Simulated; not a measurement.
**EuGe3Rh: parallel and opposed starts**

Aim: find out whether EuGe3Rh carries moments, and which collinear order costs least.

Main program and level: unnamed code; PBE with U = 6 eV on Eu f; plane-wave spin-polarised DFT, collinear, default PAW files, self-consistent single point.

This is a report of a sequence of runs, with most program output left out.

In doubt: couplings from runs with rigid moments are approximate, which bears on exchange couplings and what follows from them.

### Step 1. The structure

It takes space group I4mm (No. 107, tetragonal). Conventional cell: a = 4.410 Å, b = 4.410 Å, c = 10.070 Å, α = 90.00°, β = 90.00°, γ = 90.00°. Eu has 12 Ge at 3.23 to 3.41 Å and 5 Rh at 3.48 to 3.49 Å nearest. Nearest to Ge lie 2 Rh at 2.44 Å and 6 Ge at 2.72 to 3.12 Å and 4 Eu at 3.29 to 3.41 Å. Ge has 1 Rh at 2.39 Å and 4 Ge at 2.72 Å and 4 Eu at 3.23 Å nearest. Rh has 5 Ge at 2.39 to 2.44 Å and 5 Eu at 3.48 to 3.49 Å nearest. Farther neighbours are not listed.

Structure file:

```cif
data_structure
_symmetry_space_group_name_H-M 'P 1'
_symmetry_Int_Tables_number 1
_cell_length_a 5.9224
_cell_length_b 5.9224
_cell_length_c 5.9224
_cell_angle_alpha 136.285
_cell_angle_beta 136.285
_cell_angle_gamma 63.541
_cell_volume 97.91
loop_
_atom_site_label
_atom_site_type_symbol
_atom_site_fract_x
_atom_site_fract_y
_atom_site_fract_z
_atom_site_occupancy
Eu1 Eu 0.00196 0.00196 0.00000 1
Ge2 Ge 0.24427 0.74427 0.50000 1
Ge3 Ge 0.74427 0.24427 0.50000 1
Ge4 Ge 0.58654 0.58654 0.00000 1
Rh5 Rh 0.34877 0.34877 0.00000 1
```

### Step 2. Order 1, typed as ferro +

The first start has every moment pointing the same way.

input.yaml reads:

```yaml
crystal:
  lattice:
    - [-2.20491697, 2.20491697, 5.03500191]
    - [2.20491697, -2.20491697, 5.03500191]
    - [2.20491697, 2.20491697, -5.03500191]
  atoms:
    - { symbol: Eu, position: [0.00195683, 0.00195683, 0.0], spin: 7.0 }
    - { symbol: Ge, position: [0.24426867, 0.74426867, 0.5] }
    - { symbol: Ge, position: [0.74426867, 0.24426867, 0.5] }
    - { symbol: Ge, position: [0.58653914, 0.58653914, 0.0] }
    - { symbol: Rh, position: [0.3487667, 0.3487667, 0.0] }
magnetization:
  spin_polarized: true
kpoints:
  mp_grid: { grid: [14, 14, 14] }
hamiltonian:
  xc: pbe
  hubbard: { sites: [{ species: Eu, l: f, u_eff: 6.0 }] }
scf:
  occupations: { method: fermi_dirac, width: 0.1 }
  lower_state_search: "off"
checkpoint:
  write: ground.run
  compress: false
  write_wavefunctions: false
  write_every: 100000
output:
  write_density: true
  write_potential: true
  elf: true
  volumetric_format: npy
```

Run with:

```sh
dft run input.yaml --threads 4 --pin off --max-ram 8192MiB --backend cpu --events-out ev --progress --plain --runs-dir out
```

Elapsed: 1.8 min, on 4 threads of Arm Neoverse V2, shared host; peak memory 2 GiB.

Site moment by atom:

| atom | site moment (μB) |
| --- | --- |
| Eu1 | 6.90 |
| Ge2 | -0.01 |
| Ge3 | -0.01 |
| Ge4 | -0.01 |
| Rh5 | -0.03 |

The run ends ferromagnetic, with moments up to 6.90 μB.

Spin density in the ac plane of the conventional cell at fractional y = 0.000, with atoms of Eu and Ge and Rh within 0.2 Å of it.

Ten even steps from '_' (0 e/Å³) to '@' (14 e/Å³), each cell a mean:
```
**::____________________..==
____________________________
____________________________
____________________________
____________________________
____________________________
____________________________
____________________________
____________________________
____________________________
____________________________
____________________________
____________________________
____________________________
____________________________
____________________________
____________________________
____________________________
____________________________
____________________________
____________________________
____________________________
::..______________________..
@@==____________________..##
```
Columns run along a (4.4 Å), rows up along c (10.1 Å), edges of the conventional cell, whose origin can differ from the input's. Atoms in or near the plane, at fractional coordinates: Eu at (0.00, 0.00), Ge at (0.50, 0.24), Ge at (0.50, 0.74), Ge at (0.00, 0.59), Rh at (0.00, 0.35).

Valence density in the ac plane of the conventional cell at fractional y = 0.000, with atoms of Eu and Ge and Rh within 0.2 Å of it. It is the smooth field of the valence electrons, not physical close to the nuclei.

Ten steps, logarithmic in the rise over the least value, from '0' (0 e/Å³) to '9' (39 e/Å³), each cell a mean:
```
76410000001256
43200000000134
11000000000001
00000011100000
00001244310000
00001489631000
00001489621000
11111234211111
64211111111125
97310000001148
85210000000137
32100000000112
11100000000011
33100000000123
66310000001256
76421111111357
65321244321246
32112489631123
00011489621000
00001234210000
00000011100000
22100000000012
55310000000245
76420000001357
```
Columns run along a (4.4 Å), rows up along c (10.1 Å), edges of the conventional cell, whose origin can differ from the input's. Atoms in or near the plane, at fractional coordinates: Eu at (0.00, 0.00), Ge at (0.50, 0.24), Ge at (0.50, 0.74), Ge at (0.00, 0.59), Rh at (0.00, 0.35).

ELF in the ac plane of the conventional cell at fractional y = 0.000, with atoms of Eu and Ge and Rh within 0.2 Å of it. It is the smooth field of the valence electrons, not physical close to the nuclei.

Values, 24 rows by 14 columns, each cell a mean:
```
0.40 0.66 0.73 0.46 0.12 0.05 0.08 0.09 0.06 0.06 0.25 0.62 0.76 0.55
0.73 0.69 0.52 0.23 0.08 0.11 0.18 0.20 0.15 0.08 0.12 0.36 0.63 0.73
0.38 0.29 0.16 0.10 0.18 0.33 0.42 0.44 0.39 0.26 0.12 0.10 0.21 0.34
0.07 0.07 0.10 0.21 0.37 0.45 0.46 0.47 0.47 0.43 0.31 0.15 0.07 0.07
0.09 0.11 0.19 0.33 0.38 0.35 0.26 0.23 0.31 0.38 0.37 0.26 0.14 0.10
0.20 0.20 0.25 0.33 0.33 0.22 0.05 0.04 0.11 0.30 0.34 0.30 0.22 0.20
0.39 0.37 0.37 0.39 0.36 0.24 0.07 0.05 0.13 0.31 0.37 0.39 0.37 0.38
0.40 0.42 0.46 0.50 0.47 0.40 0.31 0.28 0.35 0.43 0.50 0.49 0.43 0.40
0.15 0.26 0.39 0.51 0.57 0.56 0.54 0.53 0.54 0.56 0.55 0.45 0.33 0.19
0.03 0.10 0.32 0.45 0.53 0.51 0.51 0.52 0.51 0.52 0.51 0.40 0.21 0.04
0.08 0.18 0.36 0.46 0.46 0.33 0.25 0.24 0.28 0.40 0.48 0.42 0.29 0.11
0.35 0.40 0.47 0.50 0.40 0.23 0.12 0.10 0.16 0.30 0.46 0.49 0.44 0.38
0.37 0.38 0.39 0.39 0.32 0.20 0.11 0.09 0.14 0.25 0.36 0.40 0.39 0.38
0.44 0.38 0.28 0.25 0.27 0.26 0.22 0.21 0.23 0.26 0.26 0.26 0.33 0.42
0.73 0.66 0.43 0.24 0.28 0.39 0.44 0.44 0.43 0.35 0.24 0.30 0.55 0.70
0.77 0.73 0.51 0.29 0.37 0.48 0.48 0.47 0.49 0.45 0.30 0.36 0.64 0.76
0.70 0.61 0.42 0.34 0.44 0.40 0.27 0.23 0.33 0.45 0.40 0.34 0.51 0.67
0.41 0.35 0.31 0.41 0.43 0.25 0.06 0.04 0.12 0.36 0.44 0.35 0.31 0.38
0.25 0.26 0.33 0.44 0.42 0.26 0.07 0.05 0.14 0.35 0.44 0.40 0.29 0.25
0.19 0.20 0.26 0.39 0.44 0.40 0.31 0.28 0.35 0.43 0.43 0.32 0.22 0.19
0.16 0.14 0.11 0.18 0.36 0.50 0.53 0.53 0.52 0.44 0.27 0.13 0.12 0.16
0.58 0.49 0.30 0.13 0.15 0.33 0.48 0.51 0.42 0.24 0.12 0.19 0.40 0.55
0.65 0.74 0.67 0.35 0.10 0.10 0.20 0.23 0.16 0.08 0.18 0.51 0.73 0.69
0.15 0.58 0.75 0.52 0.14 0.05 0.08 0.09 0.06 0.06 0.29 0.67 0.73 0.33
```
Columns run along a (4.4 Å), rows up along c (10.1 Å), edges of the conventional cell, whose origin can differ from the input's. Atoms in or near the plane, at fractional coordinates: Eu at (0.00, 0.00), Ge at (0.50, 0.24), Ge at (0.50, 0.74), Ge at (0.00, 0.59), Rh at (0.00, 0.35).

### Step 3. Run 2 (antiferro q=(0,1/2,0) +−)

Wavevectors q are in fractions of the reciprocal vectors of the first cell as typed.

Now an order with opposed moments, at the same cutoff and smearing.

The cell is doubled to 10 atoms to hold this order.

input.yaml, the sections that differ from step 2:

```yaml
crystal:
  lattice:
    - [-2.20491697, 2.20491697, 5.03500191]
    - [4.40983394, -4.40983394, 10.07000382]
    - [2.20491697, 2.20491697, -5.03500191]
  atoms:
    - { symbol: Eu, position: [0.00195683, 0.000978415, 0.0], spin: 7.0 }
    - { symbol: Eu, position: [0.00195683, 0.500978415, 0.0], spin: -7.0 }
    - { symbol: Ge, position: [0.24426867, 0.372134335, 0.5] }
    - { symbol: Ge, position: [0.24426867, 0.872134335, 0.5] }
    - { symbol: Ge, position: [0.74426867, 0.122134335, 0.5] }
    - { symbol: Ge, position: [0.74426867, 0.622134335, 0.5] }
    - { symbol: Ge, position: [0.58653914, 0.29326957, 0.0] }
    - { symbol: Ge, position: [0.58653914, 0.79326957, 0.0] }
    - { symbol: Rh, position: [0.3487667, 0.17438335, 0.0] }
    - { symbol: Rh, position: [0.3487667, 0.67438335, 0.0] }
kpoints:
  mp_grid: { grid: [14, 7, 14] }
# magnetization, hamiltonian, scf, checkpoint: as in step 2
# output: removed
```

It took 4.3 min on 4 threads; peak memory 7.6 GiB.

Residual by cycle:

cycle, log10 residual and a bar from the least value:
```
        1        1.0 ##############################
        2        0.3 #########################
        3       -0.1 ######################
        4       -0.5 ###################
        5       -1.8 ##########
        6       -2.1 ########
        7       -2.9 ##
        8       -3.2
```

The run was cut off at its time limit.

After 8 cycles the residual stands at 6.3e-4.

### Step 4. Run 3 (antiferro q=(0,0,1/2) +−)

A self-consistent run from these starting moments shows which magnetic state they lead to.

The cell is doubled to 10 atoms to hold this order.

input.yaml, the sections that differ from step 3:

```yaml
crystal:
  lattice:
    - [-2.20491697, 2.20491697, 5.03500191]
    - [2.20491697, -2.20491697, 5.03500191]
    - [4.40983394, 4.40983394, -10.07000382]
  atoms:
    - { symbol: Eu, position: [0.00195683, 0.00195683, 0.0], spin: 7.0 }
    - { symbol: Eu, position: [0.00195683, 0.00195683, 0.5], spin: -7.0 }
    - { symbol: Ge, position: [0.24426867, 0.74426867, 0.25] }
    - { symbol: Ge, position: [0.24426867, 0.74426867, 0.75] }
    - { symbol: Ge, position: [0.74426867, 0.24426867, 0.25] }
    - { symbol: Ge, position: [0.74426867, 0.24426867, 0.75] }
    - { symbol: Ge, position: [0.58653914, 0.58653914, 0.0] }
    - { symbol: Ge, position: [0.58653914, 0.58653914, 0.5] }
    - { symbol: Rh, position: [0.3487667, 0.3487667, 0.0] }
    - { symbol: Rh, position: [0.3487667, 0.3487667, 0.5] }
kpoints:
  mp_grid: { grid: [14, 14, 7] }
# magnetization, hamiltonian, scf, checkpoint: as in step 3
```

Wall time 3.3 min (4 threads); peak memory 5.7 GiB; 13 min of CPU time.

Site moment by atom:

| atom | site moment (μB) |
| --- | --- |
| Eu1 | 6.90 |
| Eu2 | -6.90 |
| Ge3 | 0.00 |
| Ge4 | 0.00 |
| Ge5 | 0.00 |
| Ge6 | 0.00 |
| Ge7 | 0.00 |
| Ge8 | 0.00 |
| Rh9 | -0.01 |
| Rh10 | 0.01 |

The run ends antiferromagnetic, with moments up to 6.90 μB, 0.479 meV an atom below the first run in free energy.

### Step 5. Order 4, typed as antiferro q=(1/2,1/2,1/2) +−

The density is converged from the given moments; the state reached depends on that start.

The cell is doubled to 10 atoms to hold this order.

This run holds the same structure in another cell (a 5.922 → 11.845 Å, b 5.922 → 10.070 Å, c 11.845 → 4.410 Å, α 136.3 → 90.0°, β 136.3 → 68.1°, γ 63.5 → 31.8°).

input.yaml, the sections that differ from step 4:

```yaml
crystal:
  lattice:
    - [-4.40983394, 4.40983394, 10.07000382]
    - [0.0, 0.0, 10.07000382]
    - [0.0, 4.40983394, 0.0]
  atoms:
    - { symbol: Eu, position: [0.0, 0.00195683, 0.0], spin: 7.0 }
    - { symbol: Eu, position: [0.5, 0.00195683, 0.0], spin: -7.0 }
    - { symbol: Ge, position: [0.5, 0.74426867, 0.5] }
    - { symbol: Ge, position: [0.0, 0.74426867, 0.5] }
    - { symbol: Ge, position: [0.0, 0.24426867, 0.5] }
    - { symbol: Ge, position: [0.5, 0.24426867, 0.5] }
    - { symbol: Ge, position: [0.0, 0.58653914, 0.0] }
    - { symbol: Ge, position: [0.5, 0.58653914, 0.0] }
    - { symbol: Rh, position: [0.0, 0.3487667, 0.0] }
    - { symbol: Rh, position: [0.5, 0.3487667, 0.0] }
kpoints:
  mp_grid: { grid: [7, 14, 14] }
# magnetization, hamiltonian, scf, checkpoint: as in step 4
```

Elapsed: 2.2 min, on 4 threads; peak memory 3.8 GiB.

The run ends antiferromagnetic, with moments up to 6.90 μB, 0.540 meV an atom below the first run in free energy.

### Step 6. The states side by side

Lowest of the starts tried; no proof of the ground state. Ranking, by row:

| typed order | final state | order kept | energy over the lowest (meV an atom) | energy (meV a magnetic atom) | largest moment (μB) | net moment (μB a cell) | atoms |
| --- | --- | --- | --- | --- | --- | --- | --- |
| antiferro q=(1/2,1/2,1/2) +- | antiferromagnetic | yes | 0 | 0 | 6.901 | 0 | 10 |
| antiferro q=(0,0,1/2) +- | antiferromagnetic | yes | 0.061 | 0.307 | 6.903 | 0 | 10 |
| ferro + | ferromagnetic | yes | 0.54 | 2.701 | 6.896 | 6.991 | 5 |

### Step 7. Against a Heisenberg model

Couplings from a run on the lowest state (rigid moments), for some of the shells:

| pair | distance (Å) | mean J (meV) | range within the shell (meV) |
| --- | --- | --- | --- |
| Eu–Eu | 4.41 | -0.0125 | 0 |
| Eu–Eu | 5.92 | -0.0523 | 0 |
| Eu–Eu | 6.24 | -0.0725 | 0 |
| Eu–Eu | 8.60 | -0.0464 | 0 |
| Eu–Eu | 8.82 | 0.00877 | 0 |
| Eu–Eu | 9.86 | -0.0112 | 0 |
| Eu–Eu | 10.07 | 0.0292 | 0 |
| Eu–Eu | 10.62 | -0.0138 | 0 |

With E = −Σ J e·e over ordered pairs, summed pair by pair out to 10.99 Å, the orders cost (meV a magnetic atom):

| typed order | self-consistent | from the couplings |
| --- | --- | --- |
| antiferro q=(1/2,1/2,1/2) +- | 0.0 | 0.0 |
| antiferro q=(0,0,1/2) +- | 0.3 | 0.8 |
| ferro + | 2.7 | 2.5 |

### Step 8. Outcome

```yaml
lowest_state_found: antiferromagnetic (typed antiferro q=(1/2,1/2,1/2) +−)
largest_site_moment_in_that_state: 6.90 μB
net_moment_a_cell_in_that_state: 0 μB
next_state: antiferromagnetic, 0.307 meV a magnetic atom higher
```

What this shows: Of the runs that finished, the antiferromagnetic state from the start «antiferro q=(1/2,1/2,1/2) +−» lies lowest, with moments up to 6.90 μB, 0.31 meV a magnetic atom below the next, another antiferromagnetic state. The two lowest states lie so close that the mesh, the functional or spin–orbit coupling could swap them. The moments on Eu change by no more than 1 % between the orders, so they keep their size. A coupling run on the lowest state with moments reads a negative rotation (-0.045 meV a cell at q = (0.14, 0.14, 0.00) of its cell, a point of a coarse mesh), so another order, collinear or not, may lie lower; for orders in the ranking the self-consistent energies outweigh this reading. The couplings rank the orders as the self-consistent runs do; the largest miss is 0.497 meV, on an order at 0.307 meV. Not in the ranking, since the run did not finish: «antiferro q=(0,1/2,0) +−».

To bear in mind: Only free energies at a smearing of 0.1 eV are compared; with states at the Fermi level the differences shift at zero width. Only the starts of this study were tried, which is no proof of the ground state: further patterns and wavevectors are not in the ranking. The cell is a computed entry of a database, at its computed volume; whether it is the phase that this substance takes at low temperature was not checked, so the results belong to this structure alone. The program's own search for lower states was off in the run that this rests on. The 4f shell is half filled, so it carries no orbital moment to first order.

[Logs and program files are shortened in this print: banners, set-up blocks, solver, clock and traceback lines can be left out without a mark of their own.]

[Logs are printed without paths, hosts, clocks, repeated set-up lines and the standing remarks that a program may print on its own settings, such as how far it seeks lower states.]

[Hosts, paths, dates, database ids (printed as entryN), source tags and the programs' standing remarks are cut or masked in the printed files.]

[Where a cell is said to come from a database of computed structures, the database is the Materials Project.]
